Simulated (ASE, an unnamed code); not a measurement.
**What do other settings change for Pnma (COD entry) KPO2F2, displaced supercell (48 atoms)?**

The cell holds 48 atoms: 8 K, 8 P, 16 O and 16 F. Cell: a = 8.039 Å, b = 12.410 Å, c = 7.635 Å, α = 90.0°, β = 90.0°, γ = 90.0°. It derives from KPO2F2 (Pnma, COD entry), repeated 1×2×1. Pnma (COD entry) KPO2F2 (cell 8.039, 6.205, 7.635, 90, 90, 90), 1 x 2 x 1 conventional cells; every coordinate displaced by a Gaussian of 0.03 Å.

Geometry: as built.

Reference run: Kohn-Sham DFT, PBE, PAW (set soft_2), plane waves (unnamed code), cutoff 420 eV, Γ point, fixed occupations.

```
r.m.s. force component                           : 1.556 eV/Å
pressure                                         : 8.563 GPa
gap (highest filled to lowest empty level) : 5.457 eV
SCF cycles                                       : 9
time                                             : 6.6 s on 4 threads of Arm Neoverse V2, shared host
```

Variants, in no order:
A. cutoff 250 eV
B. cutoff 300 eV
C. own harder PAW set (1050 eV)
D. support functions medium

Q: Order the variants from the smallest to the largest r.m.s. change of the forces.

D, C, B, A.

| variant | Δ force, r.m.s. (meV/Å) | share of r.m.s. force (%) |
| --- | --- | --- |
| D. support functions medium | 0.869 | 0.0559 |
| C. own harder PAW set (1050 eV) | 7.34 | 0.472 |
| B. cutoff 300 eV | 74.0 | 4.76 |
| A. cutoff 250 eV | 295 | 19.0 |

[Logs are printed without paths, hosts, clocks, repeated set-up lines and the standing remarks that a program may print on its own settings, such as how far it seeks lower states.]

[Hosts, paths, dates, database ids (printed as entryN), source tags and the programs' standing remarks are cut or masked in the printed files.]
